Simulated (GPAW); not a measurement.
# Monolayer T-MgBr2: surface electronic structure, part 3 of 3

Wanted: the bands by layer, the work function or ionisation potential, and valence spectra of monolayer T-MgBr2.

GPAW 26.7.0; DFT, PBEsol, PAW datasets of GPAW, plane waves, scalar-relativistic.

So far, gap on the k-mesh (eV): step 2 (relaxation) 4.83.

**3. Bands by layer (continued)**

Peaks of A(k,E) at the labelled points: for each region the eleven nearest the zero at most, each over 6 % of that point's highest, and the highest may be left out; weight and spread sum the levels within three half widths or 0.3 eV, so near peaks share levels. Peaks of the spectral function, the first 40 of 54 rows:

| point | weight on | E (eV) | A (1/eV) | weight near the peak | rms spread of levels (eV) |
| --- | --- | --- | --- | --- | --- |
| K | total | -2.95 | 2.502 | 1 | 0 |
| K | total | -2.43 | 4.554 | 2 | 0 |
| K | total | -1.81 | 2.466 | 1 | 0 |
| K | total | -0.69 | 4.315 | 2 | 0 |
| K | total | 6.41 | 2.157 | 1 | 0 |
| K | top | -2.95 | 0.719 | 0.285 | 0 |
| K | top | -2.43 | 1.344 | 0.587 | 0 |
| K | top | -1.81 | 0.878 | 0.366 | 0 |
| K | top | -0.69 | 1.357 | 0.628 | 0 |
| K | top | 6.41 | 0.482 | 0.223 | 0 |
| K | middle | -2.95 | 0.363 | 0.145 | 0 |
| K | middle | -2.43 | 0.72 | 0.324 | 0 |
| K | middle | -1.83 | 0.119 | 0.031 | 0 |
| K | middle | -0.69 | 0.52 | 0.242 | 0 |
| K | middle | 6.41 | 0.825 | 0.384 | 0 |
| Γ | total | -2.95 | 2.156 | 1 | 0 |
| Γ | total | -0.33 | 5.648 | 5 | 0.213 |
| Γ | total | -0.01 | 5.166 | 4 | 0.163 |
| Γ | total | 4.83 | 2.19 | 1 | 0 |
| Γ | total | 5.95 | 2.234 | 1 | 0 |
| Γ | total | 7.15 | 4.186 | 2 | 0.028 |
| Γ | top | -2.95 | 0.552 | 0.255 | 0 |
| Γ | top | -0.33 | 1.911 | 1.701 | 0.21 |
| Γ | top | -0.01 | 1.843 | 1.408 | 0.163 |
| Γ | top | 4.83 | 0.63 | 0.288 | 0 |
| Γ | top | 5.95 | 0.691 | 0.312 | 0 |
| Γ | top | 7.15 | 1.081 | 0.514 | 0.027 |
| Γ | middle | -2.95 | 0.636 | 0.299 | 0 |
| Γ | middle | -0.33 | 0.42 | 0.35 | 0.209 |
| Γ | middle | -0.03 | 0.265 | 0.234 | 0.159 |
| Γ | middle | 4.83 | 0.327 | 0.152 | 0 |
| Γ | middle | 5.95 | 0.215 | 0.098 | 0 |
| Γ | middle | 7.15 | 0.114 | 0.052 | 0.026 |
| M | total | -3.41 | 2.286 | 1 | 0 |
| M | total | -2.85 | 2.307 | 1 | 0 |
| M | total | -1.17 | 3.798 | 2 | 0.067 |
| M | total | -0.59 | 3.305 | 2 | 0.096 |
| M | total | 5.45 | 2.171 | 1 | 0 |
| M | total | 6.71 | 2.327 | 1 | 0 |
| M | total | 7.21 | 2.312 | 1 | 0 |

From the valence-band maximum. The planar mean, electrostatic potential by z:

z (Å), planar mean, electrostatic potential (eV) and a bar from the least value:
```
        0        7.3 ##############################
        1        7.3 ##############################
        2        7.3 ##############################
        3        7.3 ##############################
        4        7.3 ##############################
        5        7.3 ##############################
        6        7.0 #############################
        7        0.2 ###########
        8       -4.2 
        9       -3.9 #
       10       -2.2 #####
       11       -2.6 ####
       12        6.9 #############################
       13        7.3 ##############################
       14        7.3 ##############################
       15        7.3 ##############################
       16        7.3 ##############################
       17        7.3 ##############################
       18        7.3 ##############################
```

The DOS has structure finer than the step of the table below, so its rows give means over 0.5 eV, whole bins alone (the curve runs from -14.9 to 7.99 eV). Peaks (eV: height): -13.01: 9.10, -2.81: 4.84, -1.31: 4.99, -0.41: 9.23, 6.19: 2.96, 6.89: 2.71, 7.39: 5.66.

Table of DOS by E, zero at the valence-band maximum; means over each step:

| E (eV) | DOS (states/eV/cell) |
| --- | --- |
| -14.5 | 0 |
| -14.0 | 0.0372 |
| -13.5 | 1.61 |
| -13.0 | 6.12 |
| -12.5 | 0.234 |
| -12.0 | 0 |
| -11.5 | 0 |
| -11.0 | 0 |
| -10.5 | 0 |
| -10.0 | 0 |
| -9.5 | 0 |
| -9.0 | 0 |
| -8.5 | 0 |
| -8.0 | 0 |
| -7.5 | 0 |
| -7.0 | 0 |
| -6.5 | 0 |
| -6.0 | 0 |
| -5.5 | 0 |
| -5.0 | 0 |
| -4.5 | 0 |
| -4.0 | 6.0e-5 |
| -3.5 | 0.690 |
| -3.0 | 3.50 |
| -2.5 | 2.54 |
| -2.0 | 1.45 |
| -1.5 | 3.47 |
| -1.0 | 3.96 |
| -0.5 | 7.14 |
| 0.0 | 1.25 |
| 0.5 | 0.00142 |
| 1.0 | 0 |
| 1.5 | 0 |
| 2.0 | 0 |
| 2.5 | 0 |
| 3.0 | 0 |
| 3.5 | 0 |
| 4.0 | 0 |
| 4.5 | 0.00602 |
| 5.0 | 0.173 |
| 5.5 | 0.811 |
| 6.0 | 1.85 |
| 6.5 | 1.91 |
| 7.0 | 2.23 |
| 7.5 | 4.02 |

Electrostatic potential energy averaged over the atom's compensation charge by atom:

| atom | electrostatic potential energy averaged over the atom's compensation charge (eV) |
| --- | --- |
| Br1 | -118 |
| Mg2 | -59 |
| Br3 | -118 |

States with weight above 0.08 nearest the zero at K of the zone, within the window kept, -3.4 to 7.4 eV (levels that the program groups as degenerate share a row):

| E (eV) | weight, total | weight, top | weight, middle |
| --- | --- | --- | --- |
| -2.95 | 1.00 | 0.28 | 0.14 |
| -2.43 | 2.00 | 0.59 | 0.32 |
| -1.81 | 1.00 | 0.37 | 0.03 |
| -0.69 | 2.00 | 0.63 | 0.24 |
| 6.41 | 1.00 | 0.22 | 0.38 |

States with weight above 0.08 nearest the zero at Γ of the zone, within the window kept, -3.4 to 7.4 eV (levels that the program groups as degenerate share a row):

| E (eV) | weight, total | weight, top | weight, middle |
| --- | --- | --- | --- |
| -2.95 | 1.00 | 0.26 | 0.30 |
| -0.55 | 1.00 | 0.29 | 0.12 |
| -0.33 | 2.00 | 0.68 | 0.14 |
| 0.00 | 2.00 | 0.72 | 0.09 |
| 4.83 | 1.00 | 0.29 | 0.15 |
| 5.96 | 1.00 | 0.31 | 0.10 |
| 7.11 | 1.00 | 0.18 | 0.01 |
| 7.17 | 1.00 | 0.33 | 0.04 |

States with weight above 0.08 nearest the zero at M of the zone, within the window kept, -3.4 to 7.4 eV (levels that the program groups as degenerate share a row):

| E (eV) | weight, total | weight, top | weight, middle |
| --- | --- | --- | --- |
| -3.43 | 1.00 | 0.29 | 0.15 |
| -2.86 | 1.00 | 0.31 | 0.13 |
| -1.25 | 1.00 | 0.30 | 0.16 |
| -1.12 | 1.00 | 0.32 | 0.10 |
| -0.64 | 1.00 | 0.29 | 0.15 |
| -0.44 | 1.00 | 0.37 | 0.03 |
| 5.44 | 1.00 | 0.23 | 0.28 |
| 6.70 | 1.00 | 0.28 | 0.18 |
| 7.21 | 1.00 | 0.27 | 0.26 |

The largest force component on a free atom is 0.009 eV/Å, so the atoms are at rest for these settings too.

**4. Outcome**

```yaml
ionisation_potential: 7.34 eV
electron_affinity_kohn_sham: 2.51 eV
```

The valence top of monolayer T-MgBr2 lies 7.34 eV below the vacuum and the lowest empty level 2.51 eV. The gap on the path is direct at Γ. The in-plane lattice is the parent's, not this functional's own, and band edges are sensitive to such strain. The affinity uses the Kohn–Sham gap, which is too small, so the true affinity is lower and the true ionisation potential usually higher.

Measured cost of the runs behind these results (GPAW, PBEsol, MgBr2, 3 atoms, cutoff 420 eV), all on 4 MPI ranks of Intel Xeon Platinum 8488C (Sapphire Rapids), shared host:

| run | k-mesh | wall time |
| --- | --- | --- |
| relaxation | 6×6×1 | 25 s |
| SCF and bands | 12×12×1 | 44 s |

[Logs are printed without paths, hosts, clocks, repeated set-up lines and the standing remarks that a program may print on its own settings, such as how far it seeks lower states.]

[Hosts, paths, dates, database ids (printed as entryN), source tags and the programs' standing remarks are cut or masked in the printed files.]

[Maps of the electrostatic potential energy from the unnamed code leave out the sawtooth potential of an applied field or a dipole correction, so their vacuum need not be flat; work functions include it.]
